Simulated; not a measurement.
**P_B in BP (F-43m), charge −2**

Wanted: the geometry of P_B at charge −2 in BP (F-43m), and the states that it brings. We take a cell of 54 host atoms with 1 B taken out and 1 P put in.

Calculated with an electronic-structure code; plane-wave PAW DFT, r2SCAN; relaxation and single points of a defect supercell at fixed charge in a uniform background.

### 1. Set-up

The cell holds 54 atoms: 26 B and 28 P. Cell: a = 9.623 Å, b = 9.623 Å, c = 9.623 Å, α = 60.0°, β = 60.0°, γ = 60.0°. It derives from BP (space group F-43m). Nearest the centre at fractional (0.667, 0.333, 0.667): P47 at 0.00 Å, P40 at 1.96 Å, P22 at 1.96 Å, P24 at 1.96 Å, P28 at 1.96 Å, B43 at 3.21 Å, B35 at 3.21 Å, B11 at 3.21 Å. The cell carries charge −2.

As a file:

```xyz
54
Lattice="0.0000 6.8048 6.8048 6.8048 0.0000 6.8048 6.8048 6.8048 0.0000" Properties=species:S:1:pos:R:3 pbc="T T T"
B     0.0000    0.0000    0.0000
P     3.4024    3.4024    3.4024
B     2.2683    2.2683    0.0000
P     5.6707    5.6707    3.4024
B     4.5365    4.5365    0.0000
P     7.9389    7.9389    3.4024
B     2.2683    0.0000    2.2683
P     5.6707    3.4024    5.6707
B     4.5365    2.2683    2.2683
P     7.9389    5.6707    5.6707
B     6.8048    4.5365    2.2683
P    10.2072    7.9389    5.6707
B     4.5365    0.0000    4.5365
P     7.9389    3.4024    7.9389
B     6.8048    2.2683    4.5365
P    10.2072    5.6707    7.9389
B     9.0731    4.5365    4.5365
P    12.4755    7.9389    7.9389
B     0.0000    2.2683    2.2683
P     3.4024    5.6707    5.6707
B     2.2683    4.5365    2.2683
P     5.6707    7.9389    5.6707
B     4.5365    6.8048    2.2683
P     7.9389   10.2072    5.6707
B     2.2683    2.2683    4.5365
P     5.6707    5.6707    7.9389
B     4.5365    4.5365    4.5365
P     7.9389    7.9389    7.9389
B     6.8048    6.8048    4.5365
P    10.2072   10.2072    7.9389
B     4.5365    2.2683    6.8048
P     7.9389    5.6707   10.2072
B     6.8048    4.5365    6.8048
P    10.2072    7.9389   10.2072
B     9.0731    6.8048    6.8048
P    12.4755   10.2072   10.2072
B     0.0000    4.5365    4.5365
P     3.4024    7.9389    7.9389
B     2.2683    6.8048    4.5365
P     5.6707   10.2072    7.9389
B     4.5365    9.0731    4.5365
P     7.9389   12.4755    7.9389
B     2.2683    4.5365    6.8048
P     5.6707    7.9389   10.2072
B     4.5365    6.8048    6.8048
P     7.9389   10.2072   10.2072
P     6.8048    9.0731    6.8048
P    10.2072   12.4755   10.2072
B     4.5365    4.5365    9.0731
P     7.9389    7.9389   12.4755
B     6.8048    6.8048    9.0731
P    10.2072   10.2072   12.4755
B     9.0731    9.0731    9.0731
P    12.4755   12.4755   12.4755
```

Screening for the image-charge correction: ε∞ = 9.31, ε0 = 9.42, computed on the host (DFPT, PBEsol, on the r2SCAN cell), and a cell off the functional's own equilibrium shifts the ionic part.

The cell's shortest repeat is 9.6 Å.

The total moment is held at 2 μB.

### 2. Relaxing the atoms, r2SCAN

Random displacements of about 0.05 Å break the site symmetry at the start, so that the relaxation can reach a distorted minimum if there is one. Forces are taken on a 2×2×2 shifted mesh. The cell holds 2 electrons more than the neutral one, with a uniform background that keeps it neutral on the whole. The moment is locked at 2 μB to get this spin state; other moments, where tried, are runs of their own.

Contents of qm2_M2.relax/input.yaml:

```yaml
crystal:
  lattice:
    - [0.0, 2.26826757, 2.26826757]
    - [2.26826757, 0.0, 2.26826757]
    - [2.26826757, 2.26826757, 0.0]
  atoms:
    - { symbol: B, position: [0.0, 0.0, 0.0] }
    - { symbol: P, position: [0.75, 0.75, 0.75] }
  supercell: [3, 3, 3]
  defects: [{ substitution: { at: 46, symbol: P } }]
total_charge: -2
basis:
  ecutwfc: 500
  xc_grid: 2
hamiltonian:
  xc: r2scan
kpoints:
  mp_grid: { grid: [2, 2, 2], shift: [0.5, 0.5, 0.5] }
magnetization:
  spin_polarized: true
  initial_magnetization: 2
  spin_locking: { lock_magnetization: hard }
scf:
  occupations: { method: fixed }
  max_iter: 60
output:
  forces: true
  charged_corrections: { epsilon: 9.31, static_epsilon: 9.42 }
relax:
  f_tol: 0.02
  max_steps: 80
  random_displacement: { amplitude: 0.05, seed: 5105 }
checkpoint:
  write: "../qm2_M2.relax.run"
  compress: false
  write_wavefunctions: true
  write_every: 100000
```

Command:

```sh
> dft run input.yaml --threads 4 --pin off --max-ram 7536MiB --backend cpu --events-out ev --progress --plain --runs-dir out
```

Numbers of over 12 decimals in the logs are rounded to 6 here.

Output:

```text
[... repeated set-up lines and file paths are left out, and long positions are rounded to six places ...]
Warning: This run holds its total moment fixed (magnetization.spin_locking.lock_magnetization: hard) and mixes its density by anderson or broyden (scf.mixing.algorithm, typed or taken by auto). [...]
Engine: dft, aarch64-unknown-linux-gnu
Pseudopotentials: kind: paw
Pseudopotential: B, paw, valence charge 3, recommended cutoff 500 eV (meta_gga), B.paw
Pseudopotential: P, paw, valence charge 5, recommended cutoff 500 eV (meta_gga), P.paw
Functional definition: r2SCAN
  parameter k0 = 0.174
  parameter k1 = 0.065
  parameter a1 = 4.9479
  exchange = r2scan_x(k0 = k0, k1 = k1, a1 = a1)
  correlation = r2scan_c
Crystal: 54 atoms, lattice volume = 630.197 Å³
Basis set: ecut = 500 eV, 16049 PW (Γ), exchange–correlation on 144×144×144 points (8 copies of the dense FFT grid, shifted against one another)
Bands: 165, of which v1, the nominal top of the filled ones, is band 110 counted from 1 (109 counted from 0)
Symmetry: 1 space group operations
k-points: 4 of 8 (time reversal used)
Non-local potential: B, projectors of the file, l = 0: 2, l = 1: 2, l = 2: 1
Non-local potential: P, projectors of the file, l = 0: 2, l = 1: 2, l = 2: 2
PAW form: soft (Blöchl's): semilocal exchange-correlation on the pseudo side does not see the compensation charge
PAW frozen core: B, regenerated for the run's functional (the file was generated under x = pbe(κ = 0.804, μ = 0.219515), c = pbe(β = 0.066725))
PAW frozen core: P, regenerated for the run's functional (the file was generated under x = pbe(κ = 0.804, μ = 0.219515), c = pbe(β = 0.066725))
PAW one-centre angular grid: B, 302 points (default); XC on 160 Gauss nodes
PAW one-centre angular grid: P, 302 points (default); XC on 160 Gauss nodes
Initial density: superposition of atomic densities (chi_scale 0.1, normalization cell)
Starting moments: Σ|m| = 2 μB on 54 of 54 sites
Initial wavefunctions: pseudopotential atomic-orbital guess
Functional: x = r2scan, c = r2scan; τ floored in thin density (d = 2e-4 eV/Å³)
SCF iter   1: F=—  HF=-25332.782282 eV  |F-HF|=—  |Δ(HF+E_count)|=         —  Δρ=4.26e-2 (↑4.16e-2 ↓4.26e-2)  dr2=4.69e1  dr2_τ=1.38e0  dr2_m=2.04e-2  M=2.000 μB ∫|m|=2.000 μB  β_m=1.20  ethr=3.10e-3  ⟨swp⟩=6.0  Hψ=4756  notcnv=0  defer=396
preconditioner: auto → Resta (q_TF=auto, 2.289 Å⁻¹)  ε∞=4.6  [insulator: Δε(μ)=0.003 eV  Ē_g=11.624 eV  n_scr=136 (ndim 8)  ℏωp=21.9 eV  f_vac=0.000  ε∞_Penn≈4.6]
spin=Collinear: Resta preconditioning applied to the charge; magnetization (m = ρ↑ − ρ↓) channel mixes plain (no charge-response kernel on spin).
SCF iter   2: F=—  HF=-25326.525639 eV  |F-HF|=—  |Δ(HF+E_count)|=    6.26e0  Δρ=2.91e-2 (↑2.90e-2 ↓2.91e-2)  dr2=2.06e1  dr2_τ=3.99e-2  dr2_m=2.27e-3  M=2.000 μB ∫|m|=2.009 μB  β_m=1.20  ethr=3.10e-3  ⟨swp⟩=2.9  Hψ=2066  notcnv=0  defer=405  κ⁻¹=1.0e0(r=1)
SCF iter   3: F=—  HF=-25323.247260 eV  |F-HF|=—  |Δ(HF+E_count)|=    3.28e0  Δρ=1.07e-2 (↑1.06e-2 ↓1.07e-2)  dr2=2.55e0  dr2_τ=1.01e-2  dr2_m=5.89e-4  M=2.000 μB ∫|m|=2.049 μB  β_m=1.20  ethr=3.10e-3  ⟨swp⟩=2.5  Hψ=1862  notcnv=0  defer=408  κ⁻¹=6.2e-2(r=2)
SCF iter   4: F=—  HF=-25323.148766 eV  |F-HF|=—  |Δ(HF+E_count)|=   9.85e-2  Δρ=4.97e-3 (↑4.95e-3 ↓4.97e-3)  dr2=6.16e-1  dr2_τ=1.73e-3  dr2_m=2.80e-4  M=2.000 μB ∫|m|=2.041 μB  β_m=1.20  ethr=1.16e-3  ⟨swp⟩=3.0  Hψ=2255  notcnv=0  defer=420  κ⁻¹=1.0e-2(r=3)
SCF iter   5: F=—  HF=-25323.122723 eV  |F-HF|=—  |Δ(HF+E_count)|=   2.60e-2  Δρ=1.30e-3 (↑1.27e-3 ↓1.30e-3)  dr2=5.18e-2  dr2_τ=2.37e-4  dr2_m=8.50e-5  M=2.000 μB ∫|m|=2.025 μB  β_m=1.20  ethr=2.80e-4  ⟨swp⟩=3.6  Hψ=1862  notcnv=0  defer=422  κ⁻¹=7.6e-4(r=4)
SCF iter   6: F=—  HF=-25323.127273 eV  |F-HF|=—  |Δ(HF+E_count)|=   4.55e-3  Δρ=6.23e-4 (↑6.18e-4 ↓6.23e-4)  dr2=5.58e-3  dr2_τ=1.36e-4  dr2_m=3.24e-5  M=2.000 μB ∫|m|=2.031 μB  β_m=1.20  ethr=2.36e-5  ⟨swp⟩=4.5  Hψ=2032  notcnv=0  defer=424  κ⁻¹=4.1e-5(r=5)
SCF iter   7: F=—  HF=-25323.128997 eV  |F-HF|=—  |Δ(HF+E_count)|=   1.72e-3  Δρ=3.62e-4 (↑3.62e-4 ↓3.53e-4)  dr2=1.73e-3  dr2_τ=6.28e-5  dr2_m=3.56e-6  M=2.000 μB ∫|m|=2.030 μB  β_m=1.20  ethr=2.54e-6  ⟨swp⟩=2.0  Hψ=2223  notcnv=0  defer=424  κ⁻¹=2.5e-5(r=6)
SCF iter   8: F=—  HF=-25323.129563 eV  |F-HF|=—  |Δ(HF+E_count)|=   5.66e-4  Δρ=1.05e-4 (↑1.02e-4 ↓1.05e-4)  dr2=1.66e-4  dr2_τ=2.69e-6  dr2_m=7.61e-6  M=2.000 μB ∫|m|=2.031 μB  β_m=1.20  ethr=7.86e-7  ⟨swp⟩=2.1  Hψ=1822  notcnv=0  defer=424  κ⁻¹=4.2e-6(r=7)
SCF iter   9: F=—  HF=-25323.129676 eV  |F-HF|=—  |Δ(HF+E_count)|=   1.13e-4  Δρ=2.77e-5 (↑2.65e-5 ↓2.77e-5)  dr2=1.24e-5  dr2_τ=3.42e-7  dr2_m=5.61e-7  M=2.000 μB ∫|m|=2.031 μB  β_m=1.20  ethr=7.53e-8  ⟨swp⟩=3.0  Hψ=1830  notcnv=0  defer=424  κ⁻¹=1.1e-6(r=8)
SCF iter  10: F=—  HF=-25323.129675 eV  |F-HF|=—  |Δ(HF+E_count)|=   1.55e-6  Δρ=1.33e-5 (↑1.26e-5 ↓1.33e-5)  dr2=3.62e-6  dr2_τ=1.30e-7  dr2_m=6.98e-8  M=2.000 μB ∫|m|=2.031 μB  β_m=1.20  ethr=4.55e-9  ⟨swp⟩=5.4  Hψ=3878  notcnv=0  κ⁻¹=1.7e-7(r=8)
SCF iter  11: F=-25323.129669 eV  HF=-25323.129670 eV  |F-HF|=1.04e-6  |Δ(HF+E_count)|=   5.01e-6  Δρ=5.56e-6 (↑5.56e-6 ↓5.34e-6)  dr2=4.93e-7  dr2_τ=2.93e-8  dr2_m=1.38e-8  M=2.000 μB ∫|m|=2.031 μB  ethr=1.65e-9  ⟨swp⟩=4.2  Hψ=3439  notcnv=0
SCF 1 converged in 11 iterations: F = -25323.129669 eV  dr2 = 4.93e-7
  greatest PAW one-centre occupation: 0.796 electrons in one spin orbital (limit 2), on the P atom at site 46 (counted from 0), in its partial waves of l = 0
relax step   1: F+E_penalty+E_count = -25323.12966855 eV  Δ(F+E_penalty+E_count) = +0.000e0 eV  max|allowed force component| = 3.671e0 eV/Å  Δτ_max = 0.0000 Å  (11 SCF iters, dr2 threshold 1.00e-5 eV, accepted)
[... the SCF cycles and remarks between the steps are left out from here to the last step ...]
relax step   2: F+E_penalty+E_count = -25325.84597268 eV  Δ(F+E_penalty+E_count) = -2.716e0 eV  max|allowed force component| = 1.253e0 eV/Å  Δτ_max = 0.1619 Å  (8 SCF iters, dr2 threshold 1.00e-4 eV, accepted)
relax step   3: F+E_penalty+E_count = -25326.38787204 eV  Δ(F+E_penalty+E_count) = -5.419e-1 eV  max|allowed force component| = 2.364e-1 eV/Å  Δτ_max = 0.0828 Å  (7 SCF iters, dr2 threshold 9.81e-5 eV, accepted)
relax step   4: F+E_penalty+E_count = -25326.39252994 eV  Δ(F+E_penalty+E_count) = -4.658e-3 eV  max|allowed force component| = 1.584e-1 eV/Å  Δτ_max = 0.0448 Å  (8 SCF iters, dr2 threshold 3.49e-6 eV, accepted)
[...]
SCF iter   4: F=—  HF=-25326.397420 eV  |F-HF|=—  |Δ(HF+E_count)|=   2.72e-5  Δρ=4.53e-5 (↑4.19e-5 ↓4.53e-5)  dr2=3.45e-5  dr2_τ=1.22e-7  dr2_m=1.59e-6  M=2.000 μB ∫|m|=2.017 μB  β_m=1.20  ethr=1.42e-7  ⟨swp⟩=2.1  Hψ=1715  notcnv=0  defer=423  κ⁻¹=1.4e-2(r=3)
SCF iter   5: F=—  HF=-25326.397234 eV  |F-HF|=—  |Δ(HF+E_count)|=   1.86e-4  Δρ=1.72e-5 (↑1.55e-5 ↓1.72e-5)  dr2=5.27e-6  dr2_τ=1.79e-8  dr2_m=7.34e-8  M=2.000 μB ∫|m|=2.017 μB  β_m=1.20  ethr=1.57e-8  ⟨swp⟩=3.0  Hψ=1838  notcnv=0  defer=423  κ⁻¹=2.1e-3(r=4)
SCF iter   6: F=—  HF=-25326.397235 eV  |F-HF|=—  |Δ(HF+E_count)|=   1.25e-6  Δρ=7.53e-6 (↑6.46e-6 ↓7.53e-6)  dr2=8.45e-7  dr2_τ=5.18e-9  dr2_m=2.01e-8  M=2.000 μB ∫|m|=2.017 μB  β_m=1.20  ethr=2.40e-9  ⟨swp⟩=2.4  Hψ=1825  notcnv=0  defer=423  κ⁻¹=4.7e-4(r=5)
SCF iter   7: F=—  HF=-25326.397235 eV  |F-HF|=—  |Δ(HF+E_count)|=   1.89e-7  Δρ=3.70e-6 (↑3.65e-6 ↓3.70e-6)  dr2=2.54e-7  dr2_τ=1.51e-9  dr2_m=4.23e-9  M=2.000 μB ∫|m|=2.017 μB  β_m=1.20  ethr=3.84e-10  ⟨swp⟩=2.5  Hψ=1828  notcnv=0  defer=423  κ⁻¹=1.5e-4(r=6)
SCF iter   8: F=—  HF=-25326.397236 eV  |F-HF|=—  |Δ(HF+E_count)|=   9.69e-8  Δρ=1.20e-6 (↑1.19e-6 ↓1.20e-6)  dr2=2.75e-8  dr2_τ=2.90e-10  dr2_m=8.15e-10  M=2.000 μB ∫|m|=2.017 μB  β_m=1.20  ethr=4.55e-11  ⟨swp⟩=5.4  Hψ=3796  notcnv=0  κ⁻¹=1.9e-5(r=7)
SCF iter   9: F=-25326.397236 eV  HF=-25326.397236 eV  |F-HF|=2.46e-9  |Δ(HF+E_count)|=   1.01e-8  Δρ=7.40e-7 (↑7.40e-7 ↓6.88e-7)  dr2=1.14e-8  dr2_τ=7.21e-11  dr2_m=8.11e-11  M=2.000 μB ∫|m|=2.017 μB  ethr=1.25e-11  ⟨swp⟩=3.6  Hψ=3119  notcnv=0
SCF 8 converged in 9 iterations: F = -25326.397236 eV  dr2 = 1.14e-8
relax step   8: F+E_penalty+E_count = -25326.39723560 eV  Δ(F+E_penalty+E_count) = -4.706e-3 eV  max|allowed force component| = 1.983e-2 eV/Å  Δτ_max = 0.0195 Å  (9 SCF iters, accepted)
NSCF: frozen V_eff on 4 k-points
the band table was solved once a step of the walk had ended and its energy, with any forces and stress, was formed, with the checks that follow a solve (7655 applications of the Hamiltonian). They found nothing against the state; [...]
iter 1 solved again at ethr=5.16e-12 eV; its pass at ethr=3.10e-3 eV (dr2=1.13e-8 eV) is discarded
SCF iter   1: F=—  HF=-25326.397236 eV  |F-HF|=—  |Δ(HF+E_count)|=         —  Δρ=7.41e-7 (↑7.41e-7 ↓6.88e-7)  dr2=1.13e-8  dr2_τ=7.21e-11  dr2_m=8.17e-11  M=2.000 μB ∫|m|=2.017 μB  β_m=1.20  ethr=5.16e-12  ⟨swp⟩=1.0  Hψ=3672  notcnv=0
SCF iter   2: F=-25326.397236 eV  HF=-25326.397236 eV  |F-HF|=1.91e-9  |Δ(HF+E_count)|=   1.86e-9  Δρ=5.44e-7 (↑5.44e-7 ↓5.40e-7)  dr2=6.60e-9  dr2_τ=3.65e-11  dr2_m=8.64e-12  M=2.000 μB ∫|m|=2.017 μB  ethr=5.16e-12  ⟨swp⟩=3.0  Hψ=2248  notcnv=0
SCF 9 converged in 2 iterations: F = -25326.397236 eV  dr2 = 6.60e-9
NSCF: frozen V_eff on 4 k-points
the band table was solved once a step of the walk had ended and its energy, with any forces and stress, was formed, with the checks that follow a solve (4750 applications of the Hamiltonian). They found nothing against the state; [...]
SCF converged after 2 iterations
Stability not checked: this state was not tested for a lower state beside it, because the mixer in use, unlike msr1, does not test its closes by its own steps (another_mixer; see scf.mixing.algorithm and scf.lower_state_search)
Magnetization: 2.0000 μB (111.0000 up, 109.0000 down)
Absolute magnetization: 2.0183 μB (∫|ρ↑−ρ↓|, with the PAW one-centre terms)
Spin contamination: 0.0064 ħ² per cell (⟨S²⟩ above its minimum at these occupations)
Per-site moments (μB) at R_I (Å): [(0.00570068, 0.809268), (0.00810615, 0.804058), (0.00470335, 0.809154), [... 51 left out ...]
Free energy (F): -25326.397236 eV
Harris-Foulkes:  -25326.397236 eV  (|F-HF|=1.91e-9)
Internal energy: -25326.397236 eV  (E = F + TS)
E sigma→0 (E₀):  -25326.397236 eV
Fermi energy:    11.365124 (↑ 11.657497, ↓ 10.871088) eV
--- Per-component energies (eV) ---
  E_band       = 565.339071
  E_kinetic    = 3355.455600
  E_local      = -1795.960308  (includes V_loc(G=0)·N_el)
  E_nonlocal   = 1222.312286
  E_hartree    = 461.726197
  E_xc         = -2513.778724
  E_vxc        = -2983.644582  (∫ρ·V_xc dr)
  E_paw        = -18204.976724  (= ΣΔE_a)
  E_vpaw       = -293.201686  (= ΣTr[D̂ρ^β])
  E_aug_tail   = -0.000025  (compensation charges beyond the density's cutoff)
  E_vtau       = 136.925353  (kinetic-family band-sum trace: ∫τ·v_τ [+ j·A + Jᵃ·Aᵃ] dr)
  E_ewald      = -7848.152463
  E_core_change = -3.023074  (= ΣΔE_core)
  E_smearing   = -0.000000  (= −TS)
  E_closure    = -0.000000  (closes the sum)
  E_deformation_potential = -32.857849  (in the stress; not in F)
  Σ components = -25326.397236   (vs F -25326.397236, Δ=0.00e0)
--- Forces (eV/Å), atoms counted from 1 ---
  atom   1  B     -0.00178217    -0.00290614    -0.00095698
  atom   2  P     -0.00189716     0.00037845    -0.00300378
  [... 8 atoms left out ...]
  atom  11  B      0.00356134    -0.00572539    -0.00697380
  [... 10 atoms left out ...]
  atom  22  P     -0.00126427    -0.00574711    -0.01352742
  [... 1 atom left out ...]
  atom  24  P     -0.00188604    -0.00124281     0.00137542
  atom  25  B     -0.00016662    -0.00571179    -0.00207294
  [... 2 atoms left out ...]
  atom  28  P      0.00677670    -0.00768149     0.00825862
  [... 8 atoms left out ...]
  atom  37  B     -0.00148412     0.00369910    -0.00388878
  [... 2 atoms left out ...]
  atom  40  P     -0.01202769     0.01859521     0.01980723
  [... 2 atoms left out ...]
  atom  43  B     -0.00441506    -0.00420995     0.00410627
  [... 3 atoms left out ...]
  atom  47  P      0.01675548     0.00520373    -0.00691058
  [... 5 atoms left out ...]
  atom  53  B     -0.00371466     0.00207241    -0.00252690
  [... 1 atom left out ...]
  max |Σ_I F_I| component: 1.64e-3 eV/Å
--- Charged-cell corrections in eV (Makov–Payne, q = -2.000 e, ε = 9.420) ---
  F (periodic)     = -25326.397236  (uncorrected; the corrections below are reported, never added to it)
  E_corr1          = +1.029939  (monopole, q²α_M/2εL)
  F Makov-Payne    = -25325.367296  (F + E_corr1; no measured alignment; for a localised charge, not one spread in a band: unchecked)
  no potential alignment in this run, which stands beside a crystal: run the host's input off dft write-host-input, and read the two finished runs by dft place-levels (neither reads a slab, a wire or a sheet, whose cell leaves a vacuum)
--- Band table (eV; the first three rows and the last of 8) ---
  k-point 0 ↑: bands = ["-7.0594", "-6.0410", "-5.5134", "-5.2630", [... 157 left out ...] "15.7371", "16.6773", "16.7650", "16.7662"]
  k-point 1 ↑: bands = ["-6.7842", "-6.3092", "-5.9597", "-5.5962", [... 157 left out ...] "15.8196", "15.8670", "15.9144", "15.9834"]
  [... further k-points left out ...]
--- Relaxed structure (8 steps of the walk, 6 accepted, 0 SCFs on fresh bases) ---
  F+E_penalty+E_count = -25326.39723560 eV   max|allowed force component| = 1.983e-2 eV/Å
  atoms:
    - { symbol: B, position: [0.000527, 0.000137, 0.000366] }
    - { symbol: P, position: [0.250549, 0.249964, 0.250351] }
    [... 8 atoms left out ...]
    - { symbol: B, position: [0.002717, 0.333486, 0.666781] }
    [... 10 atoms left out ...]
    - { symbol: P, position: [0.574867, 0.241397, 0.574579] }
    [... 1 atom left out ...]
    - { symbol: P, position: [0.573970, 0.240591, 0.943731] }
    - { symbol: B, position: [0.330983, 0.333691, 0.002290] }
    [... 2 atoms left out ...]
    - { symbol: P, position: [0.574014, 0.610207, 0.573935] }
    [... 8 atoms left out ...]
    - { symbol: B, position: [0.667091, -0.002385, 0.002261] }
    [... 2 atoms left out ...]
    - { symbol: P, position: [0.943442, 0.240613, 0.573965] }
    [... 2 atoms left out ...]
    - { symbol: B, position: [0.666985, 0.333561, 0.002533] }
    [... 3 atoms left out ...]
    - { symbol: P, position: [0.668119, 0.334554, 0.667716] }
    [... 5 atoms left out ...]
    - { symbol: B, position: [0.666954, 0.669239, 0.666825] }
    [... 1 atom left out ...]
```

Wall time 9.9 min (4 threads of Arm Neoverse V1, shared host); peak memory 3.6 GiB; 38 min of CPU time.

Step by step:

```
step  energy less that of the first step (eV)  largest force component (eV/Å)
   1                                   0.0000                          3.6709
   2                                  -2.7163                          1.2530
   3                                  -3.2582                          0.2364
   4                                  -3.2629                          0.1584
   5                                  -3.2627                          0.1320
   6                                  -3.2629                          0.1584
   7                                  -3.2627                          0.1316
   8                                  -3.2676                          0.0198
```

Relaxation steps 5, 7 were tried and not accepted.

The atoms that moved most (Å, from the sites as typed, ahead of the random displacement, the mean shift of all atoms taken out):

```csv
atom,dx,dy,dz,length
P24,0.118,0.118,-0.131,0.212
P28,0.117,-0.130,0.117,0.210
P40,-0.129,0.116,0.116,0.209
P22,-0.120,-0.120,-0.119,0.207
P47,0.014,0.015,0.015,0.025
B43,0.017,0.017,0.001,0.024
B45,-0.015,-0.015,0.011,0.024
B11,0.000,0.017,0.017,0.024
```

The largest force component ends at 0.0198 eV/Å, within the tolerance of 0.02 eV/Å. The energy fell by 3.27 eV, counted from the randomly displaced start.

Neighbours of P47 at the end:

```
atom  distance (Å)
 P40         2.164
 P28         2.166
 P24         2.169
 P22         2.197
 B11         3.210
 B53         3.211
 B43         3.212
  B9         3.230
 B51         3.230
  B5         3.231
 B37         3.231
 B35         3.232
 B25         3.232
 B45         3.249
 B41         3.249
 B29         3.250
```

(Part 1 of 2 ends here.)

[Logs are printed without paths, hosts, clocks, repeated set-up lines and the standing remarks that a program may print on its own settings, such as how far it seeks lower states.]

[Hosts, paths, dates, database ids (printed as entryN), source tags and the programs' standing remarks are cut or masked in the printed files.]

[A defect's name tells the site on which it was built; relaxed atoms can leave that site.]

[For some hosts the program warned that the k-mesh of the response run may be too coarse for force constants and the static dielectric constant; such warnings are not shown here.]
